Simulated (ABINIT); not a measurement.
## A GW chain in ABINIT: CsBr (Pm-3m)

Aim: the G0W0 gap of CsBr (Pm-3m) on PBE, step by step.

Method: PBE and many-body steps on it, plane waves, in ABINIT 10.8.3.

The database entry behind the starting cell differs from later determinations by our own check (0.1 to 0.3 % short, probably kX units), so it need not match the best structure at ambient conditions.

## 1. Set-up

Symmetry: Pm-3m, No. 221, cubic system. The conventional cell has a = 4.286 Å, b = 4.286 Å, c = 4.286 Å, α = 90.00°, β = 90.00°, γ = 90.00°. Nearest to Cs lie 8 Br at 3.71 Å. Br has 8 Cs at 3.71 Å nearest. Farther neighbours and most contacts between anions are not listed.

The cell and positions come from the Crystallography Open Database and are kept as given unless a step says otherwise. Spin-orbit coupling is left out unless a step names it.

## 2. Ground state

This step: ABINIT 10.8.3; DFT, PBE, plane waves, norm-conserving pseudopotentials.

The ground-state density comes first.

The input, run.abi:

```
acell 3*1.0 Angstrom
rprim 
  4.286000000000 0.000000000000 0.000000000000
  0.000000000000 4.286000000000 0.000000000000
  0.000000000000 0.000000000000 4.286000000000
ntypat 2
znucl 55 35
natom 2
typat 1 2
xred 
  0.000000000000 0.000000000000 0.000000000000
  0.500000000000 0.500000000000 0.500000000000
pp_dirpath "pseudos"
pseudos "Cs.upf, Br.upf"
ecut 19
ngkpt 6 6 6
nshiftk 1
shiftk 0 0 0
kptopt 1
chksymbreak 0
nband 13
occopt 1
tolvrs 1e-10
nstep 60
prtwf 0
optforces 0
optstress 0
indata_prefix "in"
outdata_prefix "out"
tmpdata_prefix "tmp"
```

Command:

```bash
$ OMP_NUM_THREADS=1 mpirun -n 4 abinit run.abi > log
```

Numbers of over 12 decimals in the logs are rounded to 6 here.

The program printed:

```text
.Version 10.8.3 of ABINIT. v10.8.2 released Aug 2026.

 Symmetries : space group Pm -3 m (#221); Bravais cP (primitive cubic)
================================================================================
 Values of the parameters that define the memory need of the present run
     intxc =       0    ionmov =       0      iscf =       7    lmnmax =       8
     lnmax =       8     mgfft =      32  mpssoang =       4    mqgrid =    3001
     natom =       2  nloc_mem =       1    nspden =       1   nspinor =       1
    nsppol =       1      nsym =      48    n1xccc =    2501    ntypat =       2
    occopt =       1   xclevel =       2
-    mband =          13        mffmem =           1         mkmem =           5
       mpw =        2120          nfft =       32768          nkpt =          20
================================================================================
  Rough estimation (10% accuracy) of disk space for files :
================================================================================

--------------------------------------------------------------------------------
------------- Echo of variables that govern the present computation ------------
--------------------------------------------------------------------------------
 -outvars: echo values of preprocessed input variables --------
            acell      1.8897261259E+00  1.8897261259E+00  1.8897261259E+00 Bohr

      chksymbreak           0
             ecut      1.90000000E+01 Hartree
-          fftalg         312

              ixc     -101130
              kpt      0.00000000E+00  0.00000000E+00  0.00000000E+00
                       1.66666667E-01  0.00000000E+00  0.00000000E+00
                       3.33333333E-01  0.00000000E+00  0.00000000E+00
                       5.00000000E-01  0.00000000E+00  0.00000000E+00
                       1.66666667E-01  1.66666667E-01  0.00000000E+00
                       3.33333333E-01  1.66666667E-01  0.00000000E+00
                       5.00000000E-01  1.66666667E-01  0.00000000E+00
                       3.33333333E-01  3.33333333E-01  0.00000000E+00
                       5.00000000E-01  3.33333333E-01  0.00000000E+00
   [... 9 further rows ...]
                       5.00000000E-01  5.00000000E-01  3.33333333E-01
                       5.00000000E-01  5.00000000E-01  5.00000000E-01
         kptrlatt        6    0    0      0    6    0      0    0    6
          kptrlen      4.85961971E+01
P           mkmem           5
            natom           2
            nband          13
            ngfft          32      32      32
             nkpt          20
            nstep          60
             nsym          48
           ntypat           2
              occ      2.000000  2.000000  2.000000  2.000000  2.000000  2.000000
                       2.000000  2.000000  0.000000  0.000000  0.000000  0.000000
                       0.000000
        optforces           0
        optstress           0
            prtwf           0
            rprim      4.2860000000E+00  0.0000000000E+00  0.0000000000E+00
[...]
spgroup         221

           tolvrs      1.00000000E-10

             xred      0.0000000000E+00  0.0000000000E+00  0.0000000000E+00
[...]
znucl       55.00000   35.00000

================================================================================

 chkinp: Checking input parameters for consistency.

================================================================================
== DATASET  1 ==================================================================
-   mpi_nproc: 4, omp_nthreads: 1 (-1 if OMP is not activated)

--- !DatasetInfo
iteration_state: {dtset: 1, }
dimensions: {natom: 2, nkpt: 20, mband: 13, nsppol: 1, nspinor: 1, nspden: 1, mpw: 2120, }
cutoff_energies: {ecut:  19.0, pawecutdg:  -1.0, }
electrons: {nelect:   1.60000000E+01, charge:   0.00000000E+00, occopt:   1.00000000E+00, tsmear:   1.00000000E-02, }

 Real(R)+Recip(G) space primitive vectors, cartesian coordinates (Bohr,Bohr^-1):
 R(1)=  8.0993662  0.0000000  0.0000000  G(1)=  0.1234665  0.0000000  0.0000000
 R(2)=  0.0000000  8.0993662  0.0000000  G(2)=  0.0000000  0.1234665  0.0000000
 R(3)=  0.0000000  0.0000000  8.0993662  G(3)=  0.0000000  0.0000000  0.1234665
 Unit cell volume ucvol=  5.3131625E+02 bohr^3
 Angles (23,13,12)=  9.00000000E+01  9.00000000E+01  9.00000000E+01 degrees

 getcut: wavevector=  0.0000  0.0000  0.0000  ngfft=  32  32  32
         ecut(hartree)=     19.000   => boxcut(ratio)=   2.01352

--- Pseudopotential description ------------------------------------------------
- Cs Generated using ONCVPSP code by D. R. Hamann
- 55.00000   9.00000  171031                  znucl, zion, pspdat
12 -101130 3 -1 2414                          pspcod,pspxc,lmax,lloc,mmax
     nproj     2     2     2     2
  pspatm : epsatm=   22.81663564
         --- l  ekb(1:nproj) -->
[...]
pspatm: atomic psp has been read  and splines computed

- Br Generated using ONCVPSP code by D. R. Hamann
- 35.00000   7.00000  171031                  znucl, zion, pspdat
12 -101130 2 -1 1098                          pspcod,pspxc,lmax,lloc,mmax
     nproj     2     2     2     0
  pspatm : epsatm=   11.64859065
         --- l  ekb(1:nproj) -->
[...]
2    2.589748    0.385882
 pspatm: atomic psp has been read  and splines computed

   5.51443621E+02                                ecore*ucvol(ha*bohr**3)
--------------------------------------------------------------------------------

_setup2: Arith. and geom. avg. npw (full set) are    2102.032    2102.007

================================================================================

--- !BeginCycle
iteration_state: {dtset: 1, }
solver: {iscf: 7, nstep: 60, nline: 4, wfoptalg: 0, }
tolerances: {tolvrs: 1.00E-10, }

     iter   Etot(hartree)      deltaE(h)  residm     vres2
 ETOT  1  -39.218000574492    -3.922E+01 3.173E-02 4.995E+01
 ETOT  2  -39.238769411973    -2.077E-02 1.849E-03 1.033E+00
 ETOT  3  -39.238977399909    -2.080E-04 2.454E-03 2.544E-01
 ETOT  4  -39.239014366651    -3.697E-05 2.180E-03 5.474E-03
 ETOT  5  -39.239015105609    -7.390E-07 1.723E-03 1.086E-04
 ETOT  6  -39.239015121802    -1.619E-08 6.649E-04 6.972E-06
 ETOT  7  -39.239015122626    -8.231E-10 2.507E-04 1.429E-07
 ETOT  8  -39.239015122660    -3.446E-11 8.718E-05 1.956E-09
 ETOT  9  -39.239015122662    -1.833E-12 3.300E-05 5.953E-11

 At SCF step    9       vres2   =  5.95E-11 < tolvrs=  1.00E-10 =>converged.

--- !ResultsGS
iteration_state: {dtset: 1, }
comment   : Summary of ground state results
lattice_vectors:
- [  8.0993662,   0.0000000,   0.0000000, ]
- [  0.0000000,   8.0993662,   0.0000000, ]
- [  0.0000000,   0.0000000,   8.0993662, ]
lattice_lengths: [   8.09937,    8.09937,    8.09937, ]
lattice_angles: [ 90.000,  90.000,  90.000, ] # degrees, (23, 13, 12)
lattice_volume:   5.3131625E+02
convergence: {deltae: -1.833E-12, res2:  5.953E-11, residm:  3.300E-05, diffor:  0.000E+00, }
etotal    :  -3.92390151E+01
entropy   :   0.00000000E+00
fermie    :   5.01902092E-02
cartesian_stress_tensor: null
pressure_GPa: null
xred      :
- [  0.0000E+00,   0.0000E+00,   0.0000E+00, Cs]
- [  5.0000E-01,   5.0000E-01,   5.0000E-01, Br]
cartesian_forces: null
force_length_stats: {min: null, max: null, mean: null, }

 Integrated electronic density in atomic spheres:
 ------------------------------------------------
 Atom  Sphere_radius  Integrated_density
    1        2.00000          4.53484597
    2        2.00000          4.27415450
================================================================================

 ----iterations are completed or convergence reached----

 Mean square residual over all n,k,spin=   35.821E-08; max=  33.003E-06
 reduced coordinates (array xred) for    2 atoms
       0.000000000000      0.000000000000      0.000000000000
       0.500000000000      0.500000000000      0.500000000000
 rms dE/dt=  0.0000E+00; max dE/dt=  0.0000E+00; dE/dt below (all hartree)
    1       0.000000000000      0.000000000000      0.000000000000
    2       0.000000000000      0.000000000000      0.000000000000

 cartesian coordinates (angstrom) at end:
    1      0.000000     0.000000     0.000000
    2      2.143000     2.143000     2.143000
 length scales=  1.889726125908  1.889726125908  1.889726125908 bohr
              =  1.000000000000  1.000000000000  1.000000000000 angstroms
 prteigrs : about to open file out_EIG
 Fermi (or HOMO) energy (hartree) =   0.05019   Average Vxc (hartree)=  -0.30060
 Eigenvalues (hartree) for nkpt=  20  k points:
 kpt#   1, nband= 13, wtk=  0.00463, kpt=  0.0000  0.0000  0.0000 (reduced coord)
  -0.67626   -0.40436   -0.18348   -0.18348   -0.18348    0.05019    0.05019    0.05019
   0.21655    0.23134    0.23134    0.38629    0.38629
 prteigrs : prtvol=0 or 1, do not print more k-points.

--- !EnergyTerms
iteration_state     : {dtset: 1, }
comment             : Components of total free energy in Hartree
kinetic             :  9.59035820555039E+00
hartree             :  4.41320230965620E+00
xc                  : -1.21208947219005E+01
Ewald energy        : -2.90079862032438E+01
psp_core            :  1.03788208320150E+00
local_psp           : -1.85936603533746E+01
non_local_psp       :  5.44208355744894E+00
total_energy        : -3.92390151226619E+01
total_energy_eV     : -1.06774799641464E+03
band_energy         : -3.11270047544528E+00

== END DATASET(S) ==============================================================
================================================================================

 -outvars: echo values of variables after computation  --------
           etotal     -3.9239015123E+01
            nband          13
             nkpt          20
          spgroup         221
 [... the other variables as echoed above ...]

 Calculation completed.
```

Elapsed: 8.2 s, on 4 MPI ranks of Arm Neoverse N1, shared host; peak memory 0.26 GiB.

This step gave:

```yaml
total_energy: -1067.7480 eV
gap: 4.527 eV
k_of_the_valence_top: 0, 0, 0
k_of_the_conduction_bottom: 0, 0, 0
least_direct_gap: 4.527 eV
```

The gap is direct, at Γ.

## 3. Bands along the symmetry lines

The cheap functional maps the bands first; the places of the edges decide which points the dearer methods must see.

The input, run.abi:

```
acell 3*1.0 Angstrom
rprim 
  4.286000000000 0.000000000000 0.000000000000
  0.000000000000 4.286000000000 0.000000000000
  0.000000000000 0.000000000000 4.286000000000
ntypat 2
znucl 55 35
natom 2
typat 1 2
xred 
  0.000000000000 0.000000000000 0.000000000000
  0.500000000000 0.500000000000 0.500000000000
pp_dirpath "pseudos"
pseudos "Cs.upf, Br.upf"
ecut 19
iscf -2
irdden 1
kptopt 0
nkpt 50
kpt 
  0.00000000 0.00000000 0.00000000
  0.00000000 0.06250000 0.00000000
  0.00000000 0.12500000 0.00000000
  0.00000000 0.18750000 0.00000000
  0.00000000 0.25000000 0.00000000
  0.00000000 0.31250000 0.00000000
  0.00000000 0.37500000 0.00000000
  0.00000000 0.43750000 0.00000000
  0.00000000 0.50000000 0.00000000
  0.06250000 0.50000000 0.00000000
  0.12500000 0.50000000 0.00000000
  0.18750000 0.50000000 0.00000000
  0.25000000 0.50000000 0.00000000
  0.31250000 0.50000000 0.00000000
  0.37500000 0.50000000 0.00000000
  0.43750000 0.50000000 0.00000000
  0.50000000 0.50000000 0.00000000
  0.43750000 0.43750000 0.00000000
  0.37500000 0.37500000 0.00000000
  0.31250000 0.31250000 0.00000000
  0.25000000 0.25000000 0.00000000
  0.18750000 0.18750000 0.00000000
  0.12500000 0.12500000 0.00000000
  0.06250000 0.06250000 0.00000000
  0.00000000 0.00000000 0.00000000
  0.06250000 0.06250000 0.06250000
  0.12500000 0.12500000 0.12500000
  0.18750000 0.18750000 0.18750000
  0.25000000 0.25000000 0.25000000
  0.31250000 0.31250000 0.31250000
  0.37500000 0.37500000 0.37500000
  0.43750000 0.43750000 0.43750000
  0.50000000 0.50000000 0.50000000
  0.43750000 0.50000000 0.43750000
  0.37500000 0.50000000 0.37500000
  0.31250000 0.50000000 0.31250000
  0.25000000 0.50000000 0.25000000
  0.18750000 0.50000000 0.18750000
  0.12500000 0.50000000 0.12500000
  0.06250000 0.50000000 0.06250000
  0.00000000 0.50000000 0.00000000
  0.50000000 0.50000000 0.50000000
  0.50000000 0.50000000 0.43750000
  0.50000000 0.50000000 0.37500000
  0.50000000 0.50000000 0.31250000
  0.50000000 0.50000000 0.25000000
  0.50000000 0.50000000 0.18750000
  0.50000000 0.50000000 0.12500000
  0.50000000 0.50000000 0.06250000
  0.50000000 0.50000000 0.00000000
istwfk *1
nband 15
nbdbuf 2
tolwfr 1e-08
nstep 40
prtwf 0
prtvol 0
indata_prefix "in"
outdata_prefix "out"
tmpdata_prefix "tmp"
```

The program printed:

```text
.Version 10.8.3 of ABINIT. v10.8.2 released Aug 2026.

 Symmetries : space group Pm -3 m (#221); Bravais cP (primitive cubic)
[... echo of the input left out ...]
== DATASET  1 ==================================================================
-   mpi_nproc: 4, omp_nthreads: 1 (-1 if OMP is not activated)

--- !DatasetInfo
iteration_state: {dtset: 1, }
dimensions: {natom: 2, nkpt: 50, mband: 15, nsppol: 1, nspinor: 1, nspden: 1, mpw: 2176, }
cutoff_energies: {ecut:  19.0, pawecutdg:  -1.0, }
electrons: {nelect:   1.60000000E+01, charge:   0.00000000E+00, occopt:   1.00000000E+00, tsmear:   1.00000000E-02, }

 Real(R)+Recip(G) space primitive vectors, cartesian coordinates (Bohr,Bohr^-1):
 R(1)=  8.0993662  0.0000000  0.0000000  G(1)=  0.1234665  0.0000000  0.0000000
 R(2)=  0.0000000  8.0993662  0.0000000  G(2)=  0.0000000  0.1234665  0.0000000
 R(3)=  0.0000000  0.0000000  8.0993662  G(3)=  0.0000000  0.0000000  0.1234665
 Unit cell volume ucvol=  5.3131625E+02 bohr^3
 Angles (23,13,12)=  9.00000000E+01  9.00000000E+01  9.00000000E+01 degrees

 getcut: wavevector=  0.0000  0.0000  0.0000  ngfft=  32  32  32
         ecut(hartree)=     19.000   => boxcut(ratio)=   2.01352

--- Pseudopotential description ------------------------------------------------
- Cs Generated using ONCVPSP code by D. R. Hamann
- 55.00000   9.00000  171031                  znucl, zion, pspdat
12 -101130 3 -1 2414                          pspcod,pspxc,lmax,lloc,mmax
     nproj     2     2     2     2
  pspatm : epsatm=   22.81663564
         --- l  ekb(1:nproj) -->
             0    6.176104    0.756334
             1    6.263084    0.786397
             2    3.737592    0.906929
[...]
pspatm: atomic psp has been read  and splines computed

- Br Generated using ONCVPSP code by D. R. Hamann
- 35.00000   7.00000  171031                  znucl, zion, pspdat
12 -101130 2 -1 1098                          pspcod,pspxc,lmax,lloc,mmax
     nproj     2     2     2     0
  pspatm : epsatm=   11.64859065
         --- l  ekb(1:nproj) -->
[...]
pspatm: atomic psp has been read  and splines computed

--------------------------------------------------------------------------------

================================================================================
 prteigrs : about to open file out_EIG
 Non-SCF case, kpt    1 (  0.00000  0.00000  0.00000), residuals and eigenvalues=
  9.17E-09  6.53E-09  3.83E-09  5.51E-09  7.50E-09  3.40E-09  7.92E-09  7.44E-09
  7.36E-09  4.75E-09  6.63E-09  5.88E-09  7.30E-09  1.58E-08  6.58E-07
 -6.7626E-01 -4.0436E-01 -1.8348E-01 -1.8348E-01 -1.8348E-01  5.0190E-02
  5.0190E-02  5.0190E-02  2.1655E-01  2.3134E-01  2.3134E-01  3.8629E-01
[...]
Non-SCF case, kpt    2 (  0.00000  0.06250  0.00000), residuals and eigenvalues=
  5.90E-09  7.93E-09  9.14E-09  7.10E-09  7.95E-09  8.62E-09  2.59E-09  6.00E-09
[...]
5.92E-09  4.52E-09  7.33E-09  4.57E-09  7.58E-09  5.66E-09  3.73E-09  5.25E-09
  3.30E-09  4.50E-09  8.26E-09  6.19E-09  4.89E-09  7.94E-09  4.68E-07
[...]
Non-SCF case, kpt   49 (  0.50000  0.50000  0.06250), residuals and eigenvalues=
[...]
Non-SCF case, kpt   50 (  0.50000  0.50000  0.00000), residuals and eigenvalues=
[...]
-6.7259E-01 -4.0061E-01 -2.0515E-01 -2.0515E-01 -1.7714E-01  2.9133E-02
  2.9133E-02  5.0045E-02  2.4425E-01  2.5289E-01  3.1652E-01  3.1652E-01
[...]
--- !ResultsGS
iteration_state: {dtset: 1, }
comment   : Summary of ground state results
lattice_vectors:
- [  8.0993662,   0.0000000,   0.0000000, ]
- [  0.0000000,   8.0993662,   0.0000000, ]
- [  0.0000000,   0.0000000,   8.0993662, ]
lattice_lengths: [   8.09937,    8.09937,    8.09937, ]
lattice_angles: [ 90.000,  90.000,  90.000, ] # degrees, (23, 13, 12)
lattice_volume:   5.3131625E+02
convergence: {deltae:  0.000E+00, res2:  0.000E+00, residm:  9.983E-09, diffor:  0.000E+00, }
etotal    :  -3.92390151E+01
entropy   :   0.00000000E+00
fermie    :   5.01902092E-02
cartesian_stress_tensor: null
pressure_GPa: null
xred      :
- [  0.0000E+00,   0.0000E+00,   0.0000E+00, Cs]
- [  5.0000E-01,   5.0000E-01,   5.0000E-01, Br]
cartesian_forces: null
force_length_stats: {min: null, max: null, mean: null, }

 Integrated electronic density in atomic spheres:
 ------------------------------------------------
 Atom  Sphere_radius  Integrated_density
[...]
================================================================================

 ----iterations are completed or convergence reached----

 Mean square residual over all n,k,spin=   66.837E-10; max=  99.833E-10
 reduced coordinates (array xred) for    2 atoms
       0.000000000000      0.000000000000      0.000000000000
       0.500000000000      0.500000000000      0.500000000000

 cartesian coordinates (angstrom) at end:
    1      0.000000     0.000000     0.000000
    2      2.143000     2.143000     2.143000
 length scales=  1.889726125908  1.889726125908  1.889726125908 bohr
              =  1.000000000000  1.000000000000  1.000000000000 angstroms
 prteigrs : about to open file out_EIG
 Eigenvalues (hartree) for nkpt=  50  k points:
 kpt#   1, nband= 15, wtk=  1.00000, kpt=  0.0000  0.0000  0.0000 (reduced coord)
[...]
kpt#   2, nband= 15, wtk=  1.00000, kpt=  0.0000  0.0625  0.0000 (reduced coord)
[...]
kpt#   3, nband= 15, wtk=  1.00000, kpt=  0.0000  0.1250  0.0000 (reduced coord)
[...]
kpt#  49, nband= 15, wtk=  1.00000, kpt=  0.5000  0.5000  0.0625 (reduced coord)
  -0.67253   -0.40051   -0.20490   -0.20490   -0.17802    0.02827    0.02827    0.04791
   0.24782    0.25680    0.31729    0.31729    0.45469    0.45474    0.46237
 kpt#  50, nband= 15, wtk=  1.00000, kpt=  0.5000  0.5000  0.0000 (reduced coord)
  -0.67259   -0.40061   -0.20515   -0.20515   -0.17714    0.02913    0.02913    0.05005
   0.24425    0.25289    0.31652    0.31652    0.45661    0.45661    0.46181

== END DATASET(S) ==============================================================
================================================================================

 -outvars: echo values of variables after computation  --------
            nband          15
             nkpt          50
          spgroup         221
 [... the other variables as echoed above ...]

 Calculation completed.
```

Elapsed: 12 s, on 4 MPI ranks; peak memory 0.26 GiB; 47 s of CPU time.

This step gave:

```yaml
gap: 4.527 eV
k_of_the_valence_top: 0, 0, 0
k_of_the_conduction_bottom: 0, 0, 0
least_direct_gap: 4.527 eV
```

The gap is 4.527 eV, as in the run before at this level.

Electronic bands along the path, in eV, zero at the top of the highest filled band; v1 is the highest filled band, c1 the lowest empty one:

| point | v4 | v3 | v2 | v1 | c1 | c2 | c3 | c4 |
| --- | --- | --- | --- | --- | --- | --- | --- | --- |
| Γ | -6.36 | 0.00 | 0.00 | 0.00 | 4.53 | 4.93 | 4.93 | 9.15 |
| halfway | -6.31 | -0.75 | -0.10 | -0.10 | 5.31 | 5.83 | 6.18 | 8.89 |
| X | -6.25 | -1.32 | -0.21 | -0.21 | 5.94 | 7.32 | 7.78 | 8.19 |
| halfway | -6.22 | -0.93 | -0.42 | -0.11 | 5.86 | 6.31 | 7.92 | 7.94 |
| M | -6.19 | -0.57 | -0.57 | 0.00 | 5.28 | 5.52 | 7.25 | 7.25 |
| halfway | -6.26 | -0.78 | -0.34 | -0.10 | 5.78 | 6.14 | 6.97 | 7.98 |
| Γ | -6.36 | 0.00 | 0.00 | 0.00 | 4.53 | 4.93 | 4.93 | 9.15 |
| halfway | -6.53 | -0.54 | -0.54 | -0.54 | 6.94 | 7.04 | 7.04 | 7.55 |
| R | -6.76 | -1.17 | -1.17 | -1.17 | 8.34 | 8.34 | 8.34 | 9.17 |
| halfway | -6.52 | -0.88 | -0.73 | -0.32 | 6.57 | 6.80 | 7.13 | 8.05 |
| X | -6.25 | -1.32 | -0.21 | -0.21 | 5.94 | 7.32 | 7.78 | 8.19 |
| jump to R | -6.76 | -1.17 | -1.17 | -1.17 | 8.34 | 8.34 | 8.34 | 9.17 |
| halfway | -6.49 | -0.88 | -0.88 | -0.66 | 6.72 | 6.88 | 7.59 | 7.59 |
| M | -6.19 | -0.57 | -0.57 | 0.00 | 5.28 | 5.52 | 7.25 | 7.25 |

[end of part 1 of 2]

[Paths, hosts, dates, memory and timing lines, banners, echoed tables and standing remarks are left out of the program output.]

[Logs are printed without paths, hosts, clocks, repeated set-up lines and the standing remarks that a program may print on its own settings, such as how far it seeks lower states.]

[Runs of the session that timed out or met a known fault of the program may be left out.]

[Hosts, paths, dates, database ids (printed as entryN), source tags and the programs' standing remarks are cut or masked in the printed files.]

[G0W0 gaps are taken among the corrected bands and points alone; a level outside them can change the order at an edge.]

[Where the unnamed code stands beside ABINIT at settings called matched, ABINIT's density can come from a denser mesh and the files from another edition; pairs whose starting gaps differed by over 0.03 eV were left out, so agreement reads better than it is.]
